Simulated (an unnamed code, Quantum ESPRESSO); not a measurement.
# TlBr (Fm-3m): third-order response, part 3 of 3

Wanted: vibrational spectra of TlBr (Fm-3m) from linear and non-linear response.

Quantum ESPRESSO 8.0 development, patched; DFT LDA, scalar-relativistic, plane waves, PseudoDojo norm-conserving pseudopotentials.

So far, mean static dielectric tensor (ions relaxed, fixed cell): step 6 (modes with the sum rule) 16.9. The relaxed cell has a = 6.418 Å (conventional setting).

## (8) Sum rules set otherwise (asr no)

Without the rule the raw error of the acoustic modes shows.

Input file dynmat.in:

```
 &input
    fildyn='g.dyn',
    asr='no',
    fileig='dynmat.eig',
    lperm=.true.,
 /
```

Run with:

```bash
> dynmat.x -in dynmat.in > dynmat.out
```

The program printed:

```text
[banner, memory and clock lines left out]
Program DYNMAT v.8.0dev

     Reading Dynamical Matrix from file g.dyn
     ...Force constants read
     ...epsilon and Z* read
     ...Raman cross sections read
     A direction for q was not specified:TO-LO splitting will be absent

     Polarizability (A^3 units)
     multiply by 0.366570 for Clausius-Mossotti correction (not under assume_isolated = 'mt')
        27.259735   -0.000000   -0.000000
        -0.000000   27.259735    0.000000
        -0.000000    0.000000   27.259735

     IR activities are in (D/A)^2/amu units

# mode   [cm-1]    [THz]      IR
    1     -0.62   -0.0185    0.0000
    2     -0.62   -0.0185    0.0000
    3     -0.62   -0.0185    0.0000
    4     67.93    2.0365    1.5394
    5     67.93    2.0365    1.5394
    6     67.93    2.0365    1.5394

Electronic dielectric permittivity tensor (relative, adimensional)
         6.183973   -0.000000   -0.000000
        -0.000000    6.183973    0.000000
        -0.000000    0.000000    6.183973

 ... with zone-center polar mode contributions
        16.951542   -0.000000    0.000000
        -0.000000   16.951542    0.000000
         0.000000    0.000000   16.951542
```

Read from the output:

```yaml
mean_static_dielectric_constant: 16.95
```

Zone-centre frequencies as printed; negative means imaginary. Modes:

```
mode  frequency (cm⁻¹)
   1             -0.62
   2             -0.62
   3             -0.62
   4             67.93
   5             67.93
   6             67.93
```

Against the first rule no mode moves by more than 0.7 cm⁻¹.

## (9) Modes along a direction of q (1 0 0)

A longitudinal polar mode sets up a macroscopic field that stiffens it; the term hangs on the direction from which q goes to zero.

Input file dynmat.in:

```
 &input
    fildyn='g.dyn',
    asr='simple',
    fileig='dynmat.eig',
    q(1)=1.0,
    q(2)=0.0,
    q(3)=0.0,
 /
```

Run with:

```bash
> dynmat.x -in dynmat.in > dynmat.out
```

The program printed:

```text
[banner, memory and clock lines left out]
Program DYNMAT v.8.0dev

     Reading Dynamical Matrix from file g.dyn
     ...Force constants read
     ...epsilon and Z* read
     ...Raman cross sections read

     Polarizability (A^3 units)
     multiply by 0.366570 for Clausius-Mossotti correction (not under assume_isolated = 'mt')
        27.259735   -0.000000   -0.000000
        -0.000000   27.259735    0.000000
        -0.000000    0.000000   27.259735

     IR activities are in (D/A)^2/amu units

# mode   [cm-1]    [THz]      IR
    1     -0.00   -0.0000    0.0000
    2     -0.00   -0.0000    0.0000
    3     -0.00   -0.0000    0.0000
    4     67.93    2.0365    1.5335
    5     67.93    2.0365    1.5335
    6    112.33    3.3676    1.5335
```

Read from the output:

```yaml
highest_mode_moved_by_the_lo_to_term: 112.3 cm⁻¹
```

Zone-centre frequencies as printed; negative means imaginary. Modes:

```
mode  frequency (cm⁻¹)
   1                 0
   2                 0
   3                 0
   4             67.93
   5             67.93
   6             112.3
```

The field moves one mode, from 68 to 112 cm⁻¹; the others stay.

## (10) Cross-check with the unnamed code

The same cell goes through another code at the same cutoff. The files are of one family, but the unnamed code's library holds files of its own making for some heavy elements, so those for Tl may differ. Its k mesh is centred on Γ.

This step: DFT LDA, scalar-relativistic, plane waves, norm-conserving pseudopotentials of its library (PseudoDojo's, some remade) (unnamed code).

Input file input.yaml:

```yaml
crystal:
  lattice:
    - [-3.208826557, 0.0, 3.208826557]
    - [0.0, 3.208826557, 3.208826557]
    - [-3.208826557, 3.208826557, 0.0]
  atoms:
    - { symbol: Tl, position: [0.0, 0.0, 0.0] }
    - { symbol: Br, position: [0.5, 0.5, 0.5] }
kpoints:
  mp_grid: { grid: [6, 6, 6] }
hamiltonian:
  xc: lda
  pseudopotentials: { kind: nc, accuracy: standard }
scf:
  occupations: { method: fixed }
output:
  eigenvalues: true
basis:
  ecutwfc: 843.553
phonons:
  method: dfpt
  dielectric: true
  rigid_motions: translations
  raman: true
```

Run with:

```bash
> dft run input.yaml --threads 2 --pin off --max-ram 4096MiB --backend cpu --events-out ev --progress --plain --runs-dir out
```

The program printed:

```text
Engine: dft, x86_64-unknown-linux-gnu
Pseudopotentials: kind: nc
Pseudopotential: Tl, nc, valence charge 13, recommended cutoff 843.552974 eV (normal), Tl.nc.paw (PseudoDojo's, or run here from an input of PseudoDojo's; its table is named by hamiltonian.pseudopotentials.accuracy)
Pseudopotential: Br, nc, valence charge 7, recommended cutoff 598.650497 eV (normal), Br.nc.paw (PseudoDojo's, or run here from an input of PseudoDojo's; its table is named by hamiltonian.pseudopotentials.accuracy)
Functional definition: SPW92
  exchange = slater_x
  correlation = pw_c
Crystal: 2 atoms, lattice volume = 66.080 Å³
Basis set: ecut = 843.553 eV, 3695 PW (Γ), exchange–correlation on 90×90×90 points (8 copies of the dense FFT grid, shifted against one another)
Bands: 14, of which v1, the nominal top of the filled ones, is band 10 counted from 1 (9 counted from 0)
Symmetry: 48 space group operations
k-points: 30 of 216 (irreducible under 8 space group operations, time reversal used)
Non-local potential: Tl, projectors of the file, l = 0: 2, l = 1: 2, l = 2: 2
Non-local potential: Br, projectors of the file, l = 0: 2, l = 1: 2, l = 2: 2
Initial density: superposition of atomic densities (chi_scale 0.1, normalization cell, long waves kept (reshape's long-wave potential 0.00 eV rms))
Initial wavefunctions: pseudopotential atomic-orbital guess
Functional: x = slater, c = lda
SCF iter   1: F=—  HF=-2082.497812 eV  |F-HF|=—  |Δ(HF+E_count)|=         —  Δρ=3.27e-2  dr2=1.33e0  ethr=3.10e-3  ⟨swp⟩=5.0  Hψ=2254  notcnv=0  defer=48
preconditioner: auto → none  [insulator: Δε(μ)=1.181 eV  Ē_g=13.359 eV  n_scr=14 (ndim 8)  ℏωp=20.4 eV  f_vac=0.001  ε∞_Penn≈3.3]
SCF iter   2: F=—  HF=-2082.014908 eV  |F-HF|=—  |Δ(HF+E_count)|=   4.83e-1  Δρ=9.65e-3  dr2=1.02e-1  ethr=3.10e-3  ⟨swp⟩=3.0  Hψ=1139  notcnv=0  defer=38
SCF iter   3: F=—  HF=-2081.981533 eV  |F-HF|=—  |Δ(HF+E_count)|=   3.34e-2  Δρ=2.97e-3  dr2=5.05e-3  ethr=5.11e-4  ⟨swp⟩=2.4  Hψ=890  notcnv=0  defer=54
SCF iter   4: F=—  HF=-2081.980523 eV  |F-HF|=—  |Δ(HF+E_count)|=   1.01e-3  Δρ=5.60e-4  dr2=2.67e-4  ethr=2.53e-5  ⟨swp⟩=2.7  Hψ=678  notcnv=0  defer=54
SCF iter   5: F=—  HF=-2081.980501 eV  |F-HF|=—  |Δ(HF+E_count)|=   2.27e-5  Δρ=7.48e-5  dr2=2.47e-6  ethr=1.33e-6  ⟨swp⟩=2.8  Hψ=716  notcnv=0  defer=46
SCF iter   6: F=—  HF=-2081.980548 eV  |F-HF|=—  |Δ(HF+E_count)|=   4.75e-5  Δρ=9.55e-6  dr2=8.05e-8  ethr=1.24e-8  ⟨swp⟩=2.0  Hψ=679  notcnv=0  defer=15
SCF iter   7: F=—  HF=-2081.980548 eV  |F-HF|=—  |Δ(HF+E_count)|=   8.07e-9  Δρ=1.35e-6  dr2=7.90e-10  ethr=4.02e-10  ⟨swp⟩=2.0  Hψ=569  notcnv=0  defer=15
SCF iter   8: F=-2081.980548 eV  HF=-2081.980548 eV  |F-HF|=1.82e-11  |Δ(HF+E_count)|=  1.35e-10  Δρ=2.49e-7  dr2=2.41e-11  ethr=1.00e-12  ⟨swp⟩=11.8  Hψ=3485  notcnv=0
SCF 1 converged in 8 iterations: F = -2081.980548 eV  dr2 = 2.41e-11
NSCF: frozen V_eff on 3 k-points
DFPT response loops at Γ: preconditioner auto → none (the input reference at scf.mixing.eps_inf says where Resta's filter doesn't serve); β = 0.50; Broyden in place of MSR1
── the response to a field inside a basis, on 8×8×8 k-points: an SCF that follows is theirs, and a resumed run solves both again ──
Bands: 11, of which v1, the nominal top of the filled ones, is band 10 counted from 1 (9 counted from 0)
k-points: 60
Initial density: handed on by an earlier stage of this run
Initial wavefunctions: pseudopotential atomic-orbital guess (no wavefunctions were taken with the density)
Eigensolver: Dense (60 Hₖ)
SCF iter   1: F=—  HF=-2081.978633 eV  |F-HF|=—  |Δ(HF+E_count)|=         —  Δρ=5.76e-5  dr2=4.42e-7  ethr=1.00e-1
preconditioner: auto → none  [insulator: Δε(μ)=1.584 eV  Ē_g=10.877 eV  n_scr=14 (ndim 8)  ℏωp=20.4 eV  f_vac=0.033  ε∞_Penn≈4.5]
SCF iter   2: F=—  HF=-2081.978634 eV  |F-HF|=—  |Δ(HF+E_count)|=   5.89e-7  Δρ=2.89e-5  dr2=1.03e-7  ethr=2.21e-9
SCF iter   3: F=—  HF=-2081.978634 eV  |F-HF|=—  |Δ(HF+E_count)|=   2.08e-7  Δρ=1.85e-6  dr2=2.11e-9  ethr=5.13e-10
SCF iter   4: F=-2081.978634 eV  HF=-2081.978634 eV  |F-HF|=2.50e-11  |Δ(HF+E_count)|=  4.22e-10  Δρ=3.99e-7  dr2=6.32e-11  ethr=1.05e-11
SCF 1 converged in 4 iterations: F = -2081.978634 eV  dr2 = 6.32e-11
DFPT response loops at Γ: mixed as the last ones told, above
DFPT response loops at Γ: mixed as the last ones told, above
WARN: field response: ε∞ stands inside a basis, on 8×8×8 points; the force constants stand on the 6×6×6 k-mesh, whose period is 12.55 times the interband length at k = (0.0000, 0.0000, -0.5000), direct gap 1.492 eV, under 14: take them and everything formed from them as unconverged, and compare with a denser kpoints.mp_grid
SCF converged after 8 iterations
Free energy (F): -2081.980548 eV
Harris-Foulkes:  -2081.980548 eV  (|F-HF|=1.82e-11)
Internal energy: -2081.980548 eV  (E = F + TS)
E sigma→0 (E₀):  -2081.980548 eV
Fermi energy:    5.086418 eV
--- Per-component energies (eV) ---
  E_band       = -52.728943
  E_kinetic    = 972.250849
  E_local      = -1242.416966  (includes V_loc(G=0)·N_el)
  E_nonlocal   = -223.180231
  E_hartree    = 411.132244
  E_xc         = -655.946047
  E_vxc        = -381.647217  (∫ρ·V_xc dr)
  E_ewald      = -1343.820397
  E_smearing   = -0.000000  (= −TS)
  E_closure    = -0.000000  (closes the sum)
  Σ components = -2081.980548   (vs F -2081.980548, Δ=0.00e0)
--- Band table (eV; the first three rows and the last of 30) ---
  k-point 0: bands = [... 6 lower, 0.4534, 2.8809, 2.8809, 2.8809, 11.2797, 11.2797, 11.2797, 12.8026]
  k-point 1: bands = [... 6 lower, -0.0056, 2.9355, 2.9355, 3.4516, 9.4766, 10.3577, 10.3577, 12.5762]
  k-point 2: bands = [... 6 lower, -0.6536, 3.0556, 3.0556, 4.4402, 7.5367, 9.2287, 9.2287, 12.9384]
  k-point 29: bands = [... 6 lower, 0.7476, 1.1657, 2.2096, 2.2096, 10.2633, 10.2713, 11.0681, 11.0681]
--- Phonons (Γ-DFPT): 2 representative perturbations + reference, on 30 of 216 k-points (Σ response iterations 7) ---
  k mesh reduced under 8 symmetry operations, with k and −k counted as one. Each operation leaves every solved perturbation unchanged. A smaller set is not considered because the run solves the response to a homogeneous field
  ASR residual: 5.191e-4 → 0.000e0 eV/Å²; symmetrization residual: 2.049e-5 eV/Å²
  ASR residual per site (eV/Å²): 5.19e-4 8.20e-5
  Γ frequencies (cm⁻¹): 0.00 0.00 0.00 67.93 67.93 67.93
  ε∞ (high-frequency dielectric tensor):
        6.001024     0.000000    -0.000000
        0.000000     6.001024    -0.000000
       -0.000000    -0.000000     6.001024
  ε⁰ (static dielectric tensor: ions relaxed, cell fixed):
       17.018760    -0.000000    -0.000000
       -0.000000    17.018760    -0.000000
       -0.000000    -0.000000    17.018760
  ε⁰ − ε∞ (ionic part):
       11.017736    -0.000000    -0.000000
       -0.000000    11.017736     0.000000
       -0.000000     0.000000    11.017736
  softest optical mode at Γ: 67.93 cm⁻¹; the repairs (sum rule, projections) moved no ω² at Γ by more than (1.05 cm⁻¹)²
  Born effective charges Z* (e; rows j = field, columns β = displacement):
    site 0:
         1.98033    0.00000   -0.00000
        -0.00000    1.98033   -0.00000
        -0.00000    0.00000    1.98033
    site 1:
        -1.98033   -0.00000    0.00000
         0.00000   -1.98033    0.00000
         0.00000   -0.00000   -1.98033
  Z* charge neutrality: 1.954e-4 e pre-enforcement
  solved inside a basis spanned on kpoints, on 8×8×8 k-points transformed towards the longest dipole: ε∞ is read to err by 2.0e-2, Z* by 1.4e-2 e (field_mesh: kpoints solves on kpoints); Z* is corrected for what the basis lacks
  Raman tensors (in the event stream and the table raman_tensors.tsv): an entry may err by 9.8e-3 Å², one of the second-order susceptibility by 4.3e-19 pm/V (basis, points and sum rule); their sum over the sites missed zero by 1.242e-20 Å² ahead of its enforcement
  optical modes at Γ without the LO–TO term, one row a degenerate level:
      ω (cm⁻¹)  modes    IR ((D/Å)²/amu)  static Raman (Å⁴/amu)  depolarisation
         67.93      3             4.7250                 0.0000               —
  optical modes at Γ + LO–TO along q̂ = [1.0000, 0.0000, 0.0000]:
      ω (cm⁻¹)  modes    IR ((D/Å)²/amu)  static Raman (Å⁴/amu)  depolarisation
         67.93      2             3.1500                 0.0000               —
        114.39      1             1.5750                 0.0000               —
  optical modes at Γ + LO–TO along q̂ = [0.0000, 1.0000, 0.0000]:
      ω (cm⁻¹)  modes    IR ((D/Å)²/amu)  static Raman (Å⁴/amu)  depolarisation
         67.93      2             3.1500                 0.0000               —
        114.39      1             1.5750                 0.0000               —
  optical modes at Γ + LO–TO along q̂ = [0.0000, 0.0000, 1.0000]:
      ω (cm⁻¹)  modes    IR ((D/Å)²/amu)  static Raman (Å⁴/amu)  depolarisation
         67.93      2             3.1500                 0.0000               —
        114.39      1             1.5750                 0.0000               —
```

Run time: 1.9 min. Hardware: 2 threads; peak memory 0.94 GiB.

Numbers from this step:

```yaml
sum_rule_residual_before_enforcement: 5.19e-4 eV/Å²
miss_of_the_charge_sum_rule: 1.95e-4 e
estimated_error_of_the_dielectric_tensor: 0.02010
estimated_error_of_the_born_charges: 0.01373 e
mean_high_frequency_dielectric_constant: 6.001
largest_born_charge_in_size_third_of_the_trace: 1.980 e
mean_static_dielectric_constant: 17.02
highest_mode_moved_by_the_lo_to_term: 114.4 cm⁻¹
```

Transverse modes. Infrared lines, with heights relative to the strongest:

```
position (cm⁻¹)  label  IR intensity ((D/Å)²/amu), degenerate modes summed, relative
             68    T1u                                                           100
```

The log warns that the force constants on this k mesh are to be taken as unconverged.

## (11) The two compared: QE PseudoDojo and the unnamed code, library NC

Worked out from the results:

- root-mean-square difference: 0 cm⁻¹
- largest difference: 0 cm⁻¹

Frequencies side by side, by row:

```
q (reciprocal lattice)  mode  QE PseudoDojo (cm⁻¹)  unnamed, library NC (cm⁻¹)
                 0 0 0     1                     0                          0
                 0 0 0     2                     0                          0
                 0 0 0     3                     0                          0
                 0 0 0     4                 67.93                      67.93
                 0 0 0     5                 67.93                      67.93
                 0 0 0     6                 67.93                      67.93
```

The two runs side by side. Further quantities:

```
                                                                               quantity  QE PseudoDojo  unnamed, library NC
                                                                                mean ε∞          6.184               6.001
largest Born charge in size (e; the first before, the second after the charge sum rule)          1.963                1.98
                                                       summed IR intensity ((D/Å)²/amu)          4.601               4.725
```

At the zone centre the largest difference (acoustic modes at Γ apart) is 0.01 % of the highest mode; ε∞ differs by 3.0 %.

## (12) Results

| Item | Value |
| --- | --- |
| space group after relaxation | Fm-3m |
| volume per atom | 33.0 Å³ |
| gap on the k-mesh | 1.49 eV |
| highest optical zone-centre mode (no LO-TO term) | 67.9 cm⁻¹ |
| highest mode moved by the LO-TO term | 112.3 cm⁻¹ |
| mean high-frequency dielectric constant | 6.18 |
| largest Born charge in size (third of the trace) | 1.96 e |
| mean static dielectric constant | 16.9 |
| imaginary optical modes at the zone centre (no q mesh in this session) | none |
| largest difference from the unnamed code, library NC | 0 cm⁻¹ |

No mode is Raman active in this structure; the strongest infrared line lies at 68 cm⁻¹. At the LDA level the optical modes of TlBr (Fm-3m) at the zone centre (no LO-TO term) lie at 68 cm⁻¹. Along the directions run, the highest mode that the macroscopic field moves lies at 112 cm⁻¹. Lattice motion raises the mean dielectric constant from 6.184 to 16.91. The Born charge of Br is -1.963 e against a formal charge of -1: displacements drive charge along the bonds, a mark of mixed ionic and covalent bonding and of large LO-TO splittings. The Lyddane-Sachs-Teller relation holds: (ωLO/ωTO)² is 2.73 and ε₀/ε∞ is 2.73. QE PseudoDojo and the unnamed code, library NC agree to 0.01 cm⁻¹ (0.01 % of the highest mode compared) on all solved modes but the acoustic ones at Γ, without the LO-TO term. The highest LO mode, which hangs on the field response, is 112 against 114 cm⁻¹. These are harmonic frequencies at zero temperature: anharmonic shifts and linewidths and thermal expansion are left out. Spin-orbit coupling is left out, which can matter for the heavy elements here. The unnamed code's log warns that force constants on this k mesh are to be taken as unconverged, an error that the frequencies of both programs share. The build is a development version in which the Raman tensors of release 7.5 are mended; dynmat.x leaves out the electro-optic term of LO lines. The structure comes from a database and need not be the phase that is stable at ambient conditions.

[Host names and launcher messages were left out of these logs when they were recorded.]

[Logs are printed without paths, hosts, clocks, repeated set-up lines and the standing remarks that a program may print on its own settings, such as how far it seeks lower states.]

[Hosts, paths, dates, database ids (printed as entryN), source tags and the programs' standing remarks are cut or masked in the printed files.]
